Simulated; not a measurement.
# EuO (Fm-3m): thermal expansion under pressure

Aim: how pressure changes the thermal expansion of EuO.

Calculated with an electronic-structure code; DFT PBE+U, scalar-relativistic, plane waves, PAW.

### Step 1. Set-up

Symmetry: Fm-3m, No. 225, cubic system. Conventional cell: a = 5.144 Å, b = 5.144 Å, c = 5.144 Å, α = 90.00°, β = 90.00°, γ = 90.00°. Nearest to Eu lie 6 O at 2.57 Å. O has 6 Eu at 2.57 Å nearest. Farther neighbours and most contacts between anions are not listed.

### Step 2. A first coarse run

A cheap single point shows whether the cell is a metal or an insulator and how far it is from rest; that sets the k-mesh and the occupations of what follows.

Contents of input.yaml:

```yaml
crystal:
  lattice:
    - [0.0, 2.57195, 2.57195]
    - [2.57195, 0.0, 2.57195]
    - [2.57195, 2.57195, 0.0]
  atoms:
    - { symbol: Eu, position: [0.0, 0.0, 0.0], spin: -7.0 }
    - { symbol: O, position: [0.5, 0.5, 0.5] }
kpoints:
  mp_grid: { grid: [6, 6, 6] }
hamiltonian:
  xc: pbe
  hubbard:
    sites: [{ species: Eu, l: f, u_eff: 6.0 }]
    projectors: ortho-atomic
scf:
  occupations: { method: gaussian, width: 0.1 }
  lower_state_search: "off"
output:
  forces: true
  stress: true
  eigenvalues: true
  populations: true
magnetization:
  spin_polarized: true
```

On the command line:

```
$ dft run input.yaml --threads 8 --pin off --max-ram 16384MiB --backend cpu --events-out ev --progress --plain --runs-dir out
```

Numbers of over 12 decimals in the logs are rounded to 6 here.

Output:

```text
Engine: dft, aarch64-unknown-linux-gnu
Pseudopotentials: kind: paw
Pseudopotential: Eu, paw, valence charge 17, recommended cutoff 420 eV (normal), Eu.paw
Pseudopotential: O, paw, valence charge 6, recommended cutoff 420 eV (normal), O.paw
Functional definition: PBE
  parameter kappa = 0.804
  parameter beta = 0.066725
  exchange = pbe_x(kappa = kappa, mu = beta*pi^2/3)
  correlation = pbe_c(beta = beta)
Crystal: 2 atoms, lattice volume = 34.027 Å³
Basis set: ecut = 420 eV, 645 PW (Γ), exchange–correlation on 50×50×50 points (8 copies of the dense FFT grid, shifted against one another)
Bands: 19, of which v1, the nominal top of the filled ones, is band 12 counted from 1 (11 counted from 0)
Symmetry: 48 space group operations
Space group: Fm-3m (ITA 225), of the structure as read, at distance tolerance 3.2e-5 Å
Magnetic group: BNS 225.116 (UNI 1618), of the structure as read, at distance tolerance 3.2e-5 Å
k-points: 16 of 216
Non-local potential: Eu, projectors of the file, l = 0: 3, l = 1: 2, l = 2: 2, l = 3: 3
Non-local potential: O, projectors of the file, l = 0: 2, l = 1: 2, l = 2: 1
PAW form: soft (Blöchl's): semilocal exchange-correlation on the pseudo side does not see the compensation charge
PAW one-centre angular grid: Eu, 590 points (default); XC on 64 Gauss nodes
PAW one-centre angular grid: O, 110 points (default); XC on 64 Gauss nodes
Initial density: superposition of atomic densities (chi_scale 0.1, normalization cell)
Starting moments: Σ|m| = 7 μB on 1 of 2 sites
Initial wavefunctions: pseudopotential atomic-orbital guess
Functional: x = pbe(κ = 0.804, μ = 0.219515), c = pbe(β = 0.066725)
SCF iter   1: F=—  HF=-9335.649476 eV  |F-HF|=—  |Δ(HF+E_count)|=         —  Δρ=3.52e-1 (↑2.74e-1 ↓3.52e-1)  dr2=7.24e0  dr2_m=2.94e1  M=-7.000 μB ∫|m|=7.203 μB  β_m=1.00  ethr=3.10e-3  ⟨swp⟩=5.3  Hψ=2464  notcnv=0
preconditioner: auto → none  [insulator: Δε(μ)=1.769 eV  Ē_g=14.883 eV  σ=0.100 eV  W_gap=1.00  n_scr=14 (ndim 8)  ℏωp=29.2 eV  f_vac=0.000  D(μ)=0.00/eV (n_scr^D=0)  ε∞_Penn≈4.8]
SCF iter   2: F=—  HF=-9327.660546 eV  |F-HF|=—  |Δ(HF+E_count)|=    7.99e0  Δρ=5.15e-2 (↑3.20e-2 ↓5.15e-2)  dr2=3.95e-1  dr2_m=3.99e-1  M=-7.000 μB ∫|m|=7.217 μB  β_m=1.00  ethr=3.10e-3  ⟨swp⟩=3.2  Hψ=1771  notcnv=0  defer=31
SCF iter   3: F=—  HF=-9330.716857 eV  |F-HF|=—  |Δ(HF+E_count)|=    3.06e0  Δρ=1.78e-2 (↑1.13e-2 ↓1.78e-2)  dr2=1.50e-1  dr2_m=1.47e-2  M=-7.000 μB ∫|m|=7.197 μB  β_m=1.00  ethr=1.72e-3  ⟨swp⟩=3.0  Hψ=1232  notcnv=0  defer=33
SCF iter   4: F=—  HF=-9333.464249 eV  |F-HF|=—  |Δ(HF+E_count)|=    2.75e0  Δρ=8.12e-3 (↑6.30e-3 ↓8.12e-3)  dr2=1.11e-2  dr2_m=1.06e-2  M=-7.000 μB ∫|m|=7.199 μB  β_m=0.30  ethr=6.51e-4  ⟨swp⟩=2.8  Hψ=1365  notcnv=0  defer=38
Mixer restart at iter 4: flushing history
spin-set hold released at iteration 4 (site moments contracting): the magnetisation degrees of freedom join the quasi-Newton model from the next iteration; the mixer history was flushed
SCF iter   5: F=—  HF=-9335.176054 eV  |F-HF|=—  |Δ(HF+E_count)|=    1.71e0  Δρ=8.28e-3 (↑8.28e-3 ↓4.52e-3)  dr2=1.55e-2  dr2_m=8.43e-3  M=-7.000 μB ∫|m|=7.193 μB  β_m=0.65  ethr=4.84e-5  ⟨swp⟩=2.7  Hψ=1268  notcnv=0  defer=41
SCF iter   6: F=—  HF=-9336.627374 eV  |F-HF|=—  |Δ(HF+E_count)|=    1.45e0  Δρ=3.26e-2 (↑3.82e-3 ↓3.26e-2)  dr2=3.22e-1  dr2_m=7.56e-2  M=-7.000 μB ∫|m|=7.183 μB  β_m=0.47  ethr=4.84e-5  ⟨swp⟩=4.0  Hψ=2065  notcnv=0  defer=53
SCF iter   7: F=—  HF=-9336.518227 eV  |F-HF|=—  |Δ(HF+E_count)|=   1.09e-1  Δρ=3.96e-3 (↑2.93e-3 ↓3.96e-3)  dr2=1.44e-3  dr2_m=3.36e-3  M=-7.000 μB ∫|m|=7.189 μB  β_m=0.58  ethr=4.84e-5  ⟨swp⟩=3.3  Hψ=1533  notcnv=0  defer=49
SCF iter   8: F=—  HF=-9336.522908 eV  |F-HF|=—  |Δ(HF+E_count)|=   4.68e-3  Δρ=2.77e-3 (↑2.14e-3 ↓2.77e-3)  dr2=5.04e-3  dr2_m=6.99e-4  M=-7.000 μB ∫|m|=7.186 μB  β_m=0.47  ethr=6.28e-6  ⟨swp⟩=2.3  Hψ=1151  notcnv=0  defer=41
SCF iter   9: F=—  HF=-9336.522005 eV  |F-HF|=—  |Δ(HF+E_count)|=   9.04e-4  Δρ=7.49e-4 (↑7.33e-4 ↓7.49e-4)  dr2=6.63e-5  dr2_m=1.55e-4  M=-7.000 μB ∫|m|=7.189 μB  β_m=0.55  ethr=6.28e-6  ⟨swp⟩=2.3  Hψ=952  notcnv=0  defer=41
SCF iter  10: F=—  HF=-9336.522058 eV  |F-HF|=—  |Δ(HF+E_count)|=   5.36e-5  Δρ=9.23e-5 (↑9.23e-5 ↓4.23e-5)  dr2=1.18e-6  dr2_m=1.26e-6  M=-7.000 μB ∫|m|=7.189 μB  β_m=0.77  ethr=2.88e-7  ⟨swp⟩=2.2  Hψ=950  notcnv=0  defer=41
SCF iter  11: F=—  HF=-9336.522059 eV  |F-HF|=—  |Δ(HF+E_count)|=   1.03e-6  Δρ=2.53e-5 (↑1.48e-5 ↓2.53e-5)  dr2=3.74e-7  dr2_m=2.88e-8  M=-7.000 μB ∫|m|=7.189 μB  β_m=0.73  ethr=5.13e-9  ⟨swp⟩=2.1  Hψ=937  notcnv=0  defer=41
iter 12 met the thresholds in force, and the SCF goes on: an eigenvalue changes by 0.73 meV, over its tolerance of 0.50 meV (output.eigenvalues, Limitations)
SCF iter  12: F=-9336.522059 eV  HF=-9336.522059 eV  |F-HF|=1.16e-8  |Δ(HF+E_count)|=   6.86e-8  Δρ=9.54e-6 (↑4.91e-6 ↓9.54e-6)  dr2=2.49e-8  dr2_m=9.74e-9  M=-7.000 μB ∫|m|=7.189 μB  β_m=0.87  ethr=4.35e-10  ⟨swp⟩=7.3  Hψ=3236  notcnv=0
SCF iter  13: F=-9336.522059 eV  HF=-9336.522059 eV  |F-HF|=1.38e-10  |Δ(HF+E_count)|=   3.45e-9  Δρ=1.00e-6 (↑9.22e-7 ↓1.00e-6)  dr2=1.15e-11  dr2_m=2.87e-10  M=-7.000 μB ∫|m|=7.190 μB  ethr=1.08e-10  ⟨swp⟩=3.2  Hψ=2203  notcnv=0
SCF 1 converged in 13 iterations: F = -9336.522059 eV  dr2 = 1.15e-11
  greatest PAW one-centre occupation: 1.000 electrons in one spin orbital (limit 2), on the Eu atom at site 0 (counted from 0), in its partial waves of l = 0
SCF converged after 13 iterations
an eigenvalue changed by more than its tolerance at an iteration that met the thresholds in force, so the SCF went on 1 time: the last check found none over its tolerance
Magnetization: -7.0000 μB (8.0000 up, 15.0000 down)
Absolute magnetization: 7.1895 μB (∫|ρ↑−ρ↓|, with the PAW one-centre terms)
Spin contamination: 0.0130 ħ² per cell (⟨S²⟩ above its minimum at these occupations)
Per-site moments (μB) at R_I (Å): [(-6.762704, 1.060929), (0.082441, 1.060929)]
Free energy (F): -9336.522059 eV
Harris-Foulkes:  -9336.522059 eV  (|F-HF|=1.38e-10)
Internal energy: -9336.521741 eV  (E = F + TS)
E sigma→0 (E₀):  -9336.521900 eV
Entropy (-TS):   -0.000318 eV (-0.159 meV/atom)
Fermi energy:    12.887377 eV
--- Per-component energies (eV) ---
  E_band       = 55.152689
  E_kinetic    = 527.390478
  E_local      = -1968.502674  (includes V_loc(G=0)·N_el)
  E_nonlocal   = 527.817956
  E_hartree    = 774.669983
  E_xc         = -252.323313
  E_vxc        = -298.799096  (∫ρ·V_xc dr)
  E_hubbard    = 0.253419  (on-site DFT+U / exact-exchange correction)
  E_vhub       = -20.350163  (the Hubbard potential's part of the band-sum identity)
  E_paw        = -6549.035082  (= ΣΔE_a)
  E_vpaw       = -261.746345  (= ΣTr[D̂ρ^β])
  E_aug_tail   = 0.002409  (compensation charges beyond the density's cutoff)
  E_ewald      = -2396.794917
  E_smearing   = -0.000318  (= −TS)
  E_closure    = -0.000000  (closes the sum)
  Σ components = -9336.522059   (vs F -9336.522059, Δ=0.00e0)
--- Forces (eV/Å), atoms counted from 1 ---
  atom   1  Eu    -0.00000000     0.00000000     0.00000000
  atom   2  O      0.00000000    -0.00000000    -0.00000000
  max |Σ_I F_I| component: 2.37e-29 eV/Å
--- Stress (GPa, compression-positive) ---
        1.927290       0.000000      -0.000000
        0.000000       1.927290       0.000000
        0.000000      -0.000000       1.927290
  P = ⅓ Tr σ = 1.9273 GPa (19.273 kbar)
--- Band table (eV; the first three rows and the last of 32) ---
  k-point 0 ↑: bands = [... 8 lower, 14.7261, 16.9224, 16.9224, 16.9224, 19.2951, 19.2951, 20.9896, 22.7336, ... 3 higher]
  k-point 1 ↑: bands = [... 8 lower, 15.9283, 16.6775, 17.4688, 17.4688, 20.0186, 20.0186, 21.7494, 22.6712, ... 3 higher]
  k-point 2 ↑: bands = [... 8 lower, 16.7944, 18.3085, 18.8187, 18.8187, 21.5138, 21.5138, 22.4103, 22.5794, ... 3 higher]
  k-point 15 ↓: bands = [... 8 lower, 11.8089, 11.8813, 11.9108, 11.9701, 12.0054, 12.0295, 12.2258, 14.7126, ... 3 higher]
Occupation matrices written to <dir>
--- Löwdin populations: 2 sites ---
  site symbol       q [e]    m [muB]
     0     Eu     16.3289    -7.0917
     1      O      6.6194     0.1018
  spilling = 0.002250 (of n_electrons = 23.000000)
```

Elapsed: 1.1 s, on 8 threads of Arm Neoverse V2, shared host; peak memory 0.32 GiB.

A gap read on the k-mesh alone can miss the band edges.

Numbers from this step:

- magnetization: -7.000 μB
- absolute magnetization: 7.190 μB
- site moments: -6.763, 0.08244 μB
- pressure: 1.927 GPa
- volume per atom: 17.01 Å³/atom
- gap on the k-mesh: 0.1907 eV
- gap by spin: 3.398, 0.1907 eV

Site moment by atom:

```tsv
atom	site moment (μB)
Eu1	-6.76
O2	0.08
```

The start is under 1.9 GPa at this level and looks like an insulator or semiconductor on this mesh.

### Step 3. Relaxation

Phonons are second derivatives about a minimum, so cell and atoms are relaxed first, inside the symmetry of the start.

Contents of input.yaml:

```yaml
crystal:
  lattice:
    - [0.0, 2.57195, 2.57195]
    - [2.57195, 0.0, 2.57195]
    - [2.57195, 2.57195, 0.0]
  atoms:
    - { symbol: Eu, position: [0.0, 0.0, 0.0], spin: -7.44 }
    - { symbol: O, position: [0.5, 0.5, 0.5] }
kpoints:
  mp_grid: { grid: [12, 12, 12] }
hamiltonian:
  xc: pbe
  hubbard:
    sites: [{ species: Eu, l: f, u_eff: 6.0 }]
    projectors: ortho-atomic
scf:
  occupations: { method: gaussian, width: 0.01 }
  lower_state_search: "off"
output:
  forces: true
  stress: true
  eigenvalues: true
  populations: true
  write_density: true
  write_potential: true
  elf: true
  volumetric_format: npy
magnetization:
  spin_polarized: true
relax:
  adjacent_minimum: "off"
  f_tol: 0.005
  max_steps: 80
  cell: { stress_tol: 0.05 }
```

Output:

```text
[...]
Crystal: 2 atoms, lattice volume = 34.027 Å³
Basis set: ecut = 420 eV, 645 PW (Γ), exchange–correlation on 50×50×50 points (8 copies of the dense FFT grid, shifted against one another)
Bands: 20, of which v1, the nominal top of the filled ones, is band 12 counted from 1 (11 counted from 0)
Symmetry: 48 space group operations
[...]
k-points: 72 of 1728
[...]
Starting moments: Σ|m| = 7.44 μB on 1 of 2 sites
[...]
SCF iter   1: F=—  HF=-9335.675318 eV  |F-HF|=—  |Δ(HF+E_count)|=         —  Δρ=3.40e-1 (↑2.63e-1 ↓3.40e-1)  dr2=7.28e0  dr2_m=2.71e1  M=-7.000 μB ∫|m|=7.217 μB  β_m=1.00  ethr=3.10e-3  ⟨swp⟩=5.9  Hψ=11827  notcnv=0
[...]
SCF iter  14: F=-9336.523549 eV  HF=-9336.523549 eV  |F-HF|=3.64e-12  |Δ(HF+E_count)|=  6.55e-11  Δρ=2.14e-7 (↑1.01e-7 ↓2.14e-7)  dr2=9.47e-12  dr2_m=4.31e-12  M=-7.000 μB ∫|m|=7.192 μB  ethr=1.00e-12  ⟨swp⟩=4.9  Hψ=13379  notcnv=0
SCF 1 converged in 14 iterations: F = -9336.523549 eV  dr2 = 9.47e-12
[...]
relax step   1: F+E_penalty+E_count = -9336.52354873 eV  Δ(F+E_penalty+E_count) = +0.000e0 eV  max|allowed force component| = 1.469e-29 eV/Å  Δτ_max = 0.0000 Å  P = +1.883 GPa  Ω = 34.027 Å³  (14 SCF iters, accepted)
Crystal: 2 atoms, lattice volume = 35.399 Å³
Basis set: ecut = 420 eV, 701 PW (Γ), exchange–correlation on 50×50×50 points (8 copies of the dense FFT grid, shifted against one another)
[...]
Starting moments: Σ|m| = 7.44 μB on 1 of 2 sites; this step starts from the density that it was given
[...]
iter 1 solved again at ethr=2.17e-5 eV; its pass at ethr=3.10e-3 eV (dr2=4.99e-3 eV) is discarded
[...]
SCF iter   7: F=-9336.519625 eV  HF=-9336.519625 eV  |F-HF|=1.58e-8  |Δ(HF+E_count)|=   1.13e-7  Δρ=1.15e-5 (↑9.30e-6 ↓1.15e-5)  dr2=2.91e-9  dr2_m=3.47e-8  M=-7.000 μB ∫|m|=7.187 μB  ethr=7.16e-10  ⟨swp⟩=9.9  Hψ=18739  notcnv=0
SCF 2 converged in 7 iterations: F = -9336.519625 eV  dr2 = 2.91e-9
relax step   2: F+E_penalty+E_count = -9336.51962486 eV  Δ(F+E_penalty+E_count) = +3.924e-3 eV  max|allowed force component| = 1.154e-29 eV/Å  Δτ_max = 0.0000 Å  P = -1.710 GPa  Ω = 35.399 Å³  energy of the carried Pulay correction = -4.174e-3 eV  (7 SCF iters, dr2 threshold 2.00e-7 eV, accepted)
Crystal: 2 atoms, lattice volume = 34.732 Å³
[...]
SCF iter   7: F=-9336.525350 eV  HF=-9336.525349 eV  |F-HF|=2.64e-9  |Δ(HF+E_count)|=   2.43e-8  Δρ=4.29e-6 (↑3.98e-6 ↓4.29e-6)  dr2=1.44e-10  dr2_m=5.35e-9  M=-7.000 μB ∫|m|=7.190 μB  ethr=3.18e-11  ⟨swp⟩=5.8  Hψ=15579  notcnv=0
the search or the solves at the SCF's close seem to have found levels that the self-consistency loop had missed (the run counts 1). By its estimate they hold under 1e-12 electrons; where the run keeps them, the occupations were computed again with them
SCF 3 converged in 7 iterations: F = -9336.525350 eV  dr2 = 1.44e-10
relax step   3: F+E_penalty+E_count = -9336.52534950 eV  Δ(F+E_penalty+E_count) = -5.725e-3 eV  max|allowed force component| = 5.916e-30 eV/Å  Δτ_max = 0.0000 Å  P = -0.050 GPa  Ω = 34.732 Å³  energy of the carried Pulay correction = -2.167e-3 eV  (7 SCF iters, dr2 threshold 2.00e-7 eV, accepted)
[...]
relax step   4: F+E_penalty+E_count = -9336.52541268 eV  Δ(F+E_penalty+E_count) = -6.318e-5 eV  max|allowed force component| = 7.987e-30 eV/Å  Δτ_max = 0.0000 Å  P = +0.002 GPa  Ω = 34.713 Å³  energy of the carried Pulay correction = -2.107e-3 eV  (5 SCF iters, dr2 threshold 6.32e-9 eV, accepted)
[...]
relax step   5: F+E_penalty+E_count = -9336.52779534 eV  Δ(F+E_penalty+E_count) = -2.383e-3 eV  max|allowed force component| = 5.423e-30 eV/Å  Δτ_max = 0.0000 Å  P = +0.079 GPa  Ω = 34.713 Å³  stress off target by 7.94e-2 GPa  SCF on the basis re-selected at this cell (its energy is not comparable with the rows above)  (7 SCF iters)
[...]
relax step   6: F+E_penalty+E_count = -9336.52771195 eV  Δ(F+E_penalty+E_count) = +8.338e-5 eV  max|allowed force component| = 8.628e-30 eV/Å  Δτ_max = 0.0000 Å  P = +0.003 GPa  Ω = 34.743 Å³  energy of the carried Pulay correction = -9.113e-5 eV  (5 SCF iters, dr2 threshold 1.58e-8 eV, accepted)
[...]
SCF iter   5: F=-9336.527849 eV  HF=-9336.527849 eV  |F-HF|=2.91e-11  |Δ(HF+E_count)|=  1.09e-11  Δρ=3.15e-7 (↑2.46e-7 ↓3.15e-7)  dr2=8.44e-12  dr2_m=1.64e-11  M=-7.000 μB ∫|m|=7.189 μB  ethr=1.00e-12  ⟨swp⟩=5.0  Hψ=12960  notcnv=0
SCF 7 converged in 5 iterations: F = -9336.527849 eV  dr2 = 8.44e-12
relax step   7: F+E_penalty+E_count = -9336.52784922 eV  Δ(F+E_penalty+E_count) = -1.373e-4 eV  max|allowed force component| = 7.297e-30 eV/Å  Δτ_max = 0.0000 Å  P = +0.004 GPa  Ω = 34.743 Å³  stress off target by 4.04e-3 GPa  SCF on the basis re-selected at this cell (its energy is not comparable with the rows above)  (5 SCF iters)
[...]
SCF converged after 5 iterations
Magnetization: -7.0000 μB (8.0000 up, 15.0000 down)
Absolute magnetization: 7.1894 μB (∫|ρ↑−ρ↓|, with the PAW one-centre terms)
[...]
Per-site moments (μB) at R_I (Å): [(-6.772740, 1.068322), (0.082741, 1.068322)]
Free energy (F): -9336.527849 eV
[...]
Internal energy: -9336.527849 eV  (E = F + TS)
E sigma→0 (E₀):  -9336.527849 eV
Fermi energy:    12.574987 eV
[...]
--- Stress (GPa, compression-positive) ---
        0.004044      -0.000000      -0.000000
       -0.000000       0.004044      -0.000000
       -0.000000      -0.000000       0.004044
  P = ⅓ Tr σ = 0.0040 GPa (0.040 kbar)
--- Band table (eV; the first three rows and the last of 144) ---
  k-point 0 ↑: bands = [... 8 lower, 14.2919, 16.5950, 16.5950, 16.5950, 18.9190, 18.9190, 20.6677, 22.3808, ... 4 higher]
  k-point 1 ↑: bands = [... 8 lower, 14.6313, 16.4926, 16.7325, 16.7325, 19.1066, 19.1066, 20.9144, 22.3647, ... 4 higher]
  k-point 2 ↑: bands = [... 8 lower, 15.4814, 16.3501, 17.1294, 17.1294, 19.6200, 19.6200, 21.4126, 22.3192, ... 4 higher]
  k-point 71 ↓: bands = [... 8 lower, 11.4958, 11.4958, 11.5975, 11.5975, 11.6514, 11.6743, 11.7635, 15.7691, ... 4 higher]
Occupation matrices written to <dir>
--- Relaxed structure (5 steps of the walk, 5 accepted, 2 SCFs on fresh bases) ---
  F+E_penalty+E_count = -9336.52784922 eV   max|allowed force component| = 7.297e-30 eV/Å   (the final SCF, on the basis selected at the relaxed cell)
  cell:  # Å, volume = 34.7428 Å³
    - [0, 2.589872, 2.589872]
    - [2.589872, 0, 2.589872]
    - [2.589872, 2.589872, 0]
  atoms:
    - { symbol: Eu, position: [0, 0, 0] }
    - { symbol: O, position: [0.5, 0.5, 0.5] }
--- Löwdin populations: 2 sites ---
  site symbol       q [e]    m [muB]
     0     Eu     16.3171    -7.0918
     1      O      6.6303     0.1017
  spilling = 0.002288 (of n_electrons = 23.000000)
```

Run time: 6.3 s. Hardware: 8 threads; peak memory 0.45 GiB.

Step by step:

```tsv
step	energy less that of the first step (eV)	largest force component (eV/Å)	pressure (GPa)	volume (Å³)
1	0.0000	0.0000	1.88	34.03
2	0.0039	0.0000	-1.71	35.40
3	-0.0018	0.0000	-0.05	34.73
4	-0.0019	0.0000	0.00	34.71
5*	-0.0042	0.0000	0.08	34.71
6	-0.0042	0.0000	0.00	34.74
7*	-0.0043	0.0000	0.00	34.74
```

Relaxation steps marked * repeat the geometry before them on a plane-wave basis chosen anew for their cell, so energy and pressure can jump there.

The run keeps the 48 symmetry operations that it works with, so distortions that break them were not tested.

```tsv
conventional cell, symmetrised	before	after	change
a (Å)	5.144	5.180	+0.7 %
b (Å)	5.144	5.180	+0.7 %
c (Å)	5.144	5.180	+0.7 %
volume (Å³/atom)	17.01	17.37	+2.1 %
```

Final coordinates:

```xyz
2
Lattice="0.0000 2.5899 2.5899 2.5899 0.0000 2.5899 2.5899 2.5899 0.0000" Properties=species:S:1:pos:R:3 pbc="T T T"
Eu    0.0000    0.0000    0.0000
O     2.5899    2.5899    2.5899
```

This step gave:

| Quantity | Value |
| --- | --- |
| absolute magnetization | 7.189 μB |
| site moments | -6.773, 0.08274 μB |
| pressure | 0.004044 GPa |
| gap on the k-mesh | 0.3036 eV |
| volume per atom | 17.37 Å³/atom |
| gap by spin | 3.428, 0.3036 eV |

Spin density in the ac plane of the conventional cell at fractional y = 0.000, with atoms of Eu and O within 0.2 Å of it.

Ten even steps from '0' (-14 e/Å³) to '9' (0 e/Å³), each cell a mean:
```
27999999999984
89999999999998
99999999999999
99999999999999
99999999999999
99999976899999
99999820699999
99999842799999
99999988999999
99999999999999
99999999999999
99999999999999
68999999999997
06999999999982
```
Columns run along a (5.2 Å), rows up along c (5.2 Å), edges of the conventional cell, whose origin can differ from the input's. Atoms in or near the plane, at fractional coordinates: Eu at (0.00, 0.00), Eu at (0.50, 0.50), O at (0.50, 0.00), O at (0.00, 0.50).

Valence density in the ac plane of the conventional cell at fractional y = 0.000, with atoms of Eu and O within 0.2 Å of it. It is the smooth field of the valence electrons, not physical close to the nuclei.

Values in e/Å³, 14 rows by 14 columns, each cell a mean:
```
10  5  1  0  0  1  4  5  3  1  0  1  3  8
 4  2  1  0  0  1  1  2  1  0  0  0  1  3
 1  1  0  0  0  0  0  0  0  0  0  0  0  1
 0  0  0  0  0  0  0  0  0  0  0  0  0  0
 1  0  0  0  0  1  1  2  1  0  0  0  0  1
 3  2  0  0  1  2  5  6  3  1  0  0  1  3
 7  3  1  0  1  4 10 13  6  2  0  0  2  5
 5  3  1  0  1  3  8 10  5  1  0  0  1  4
 2  1  0  0  0  1  3  4  2  1  0  0  1  1
 0  0  0  0  0  0  1  1  1  0  0  0  0  0
 0  0  0  0  0  0  0  0  0  0  0  0  0  0
 2  1  0  0  0  0  1  1  0  0  0  0  1  1
 6  3  1  0  0  1  3  3  2  0  0  1  2  5
13  6  2  0  0  2  5  7  3  1  0  1  4 10
```
Columns run along a (5.2 Å), rows up along c (5.2 Å), edges of the conventional cell, whose origin can differ from the input's. Atoms in or near the plane, at fractional coordinates: Eu at (0.00, 0.00), Eu at (0.50, 0.50), O at (0.50, 0.00), O at (0.00, 0.50).

Electrostatic potential energy in the ac plane of the conventional cell at fractional y = 0.000, with atoms of Eu and O within 0.2 Å of it. With pseudopotentials it is smooth inside the atoms' cores, unlike the true potential.

Ten even steps from '_' (-46 eV) to '@' (14 eV), each cell a mean:
```
__..++%%@@##--::++@@@@##--__
--==##@@@@@@####@@@@@@%%**--
##%%%%@@@@@@@@@@@@@@@@@@%%##
@@@@@@@@@@@@%%%%@@@@@@@@@@@@
@@@@@@@@%%##++++**%%@@@@@@@@
==##@@@@%%==....--**@@@@@@++
..==@@@@##--____..++%%@@##::
::++@@@@##--____..++%%@@##--
##@@@@@@%%**----==##@@@@@@##
@@@@@@@@@@%%####%%%%@@@@@@@@
%%@@@@@@@@@@@@@@@@@@@@@@@@%%
++**%%@@@@@@@@@@@@@@@@%%##++
..--**@@@@@@++==##@@@@%%==..
__..++%%@@##::..==@@@@##--__
```
Columns run along a (5.2 Å; values clipped at the 3rd and 97th percentile), rows up along c (5.2 Å), edges of the conventional cell, whose origin can differ from the input's. Atoms in or near the plane, at fractional coordinates: Eu at (0.00, 0.00), Eu at (0.50, 0.50), O at (0.50, 0.00), O at (0.00, 0.50).

The relaxation ends with a pressure of 0.00 GPa.

(Part 1 of 4 ends here.)

[Logs are printed without paths, hosts, clocks, repeated set-up lines and the standing remarks that a program may print on its own settings, such as how far it seeks lower states.]

[Hosts, paths, dates, database ids (printed as entryN), source tags and the programs' standing remarks are cut or masked in the printed files.]

[A step with changed settings may run another functional than the one named; its input shows which.]
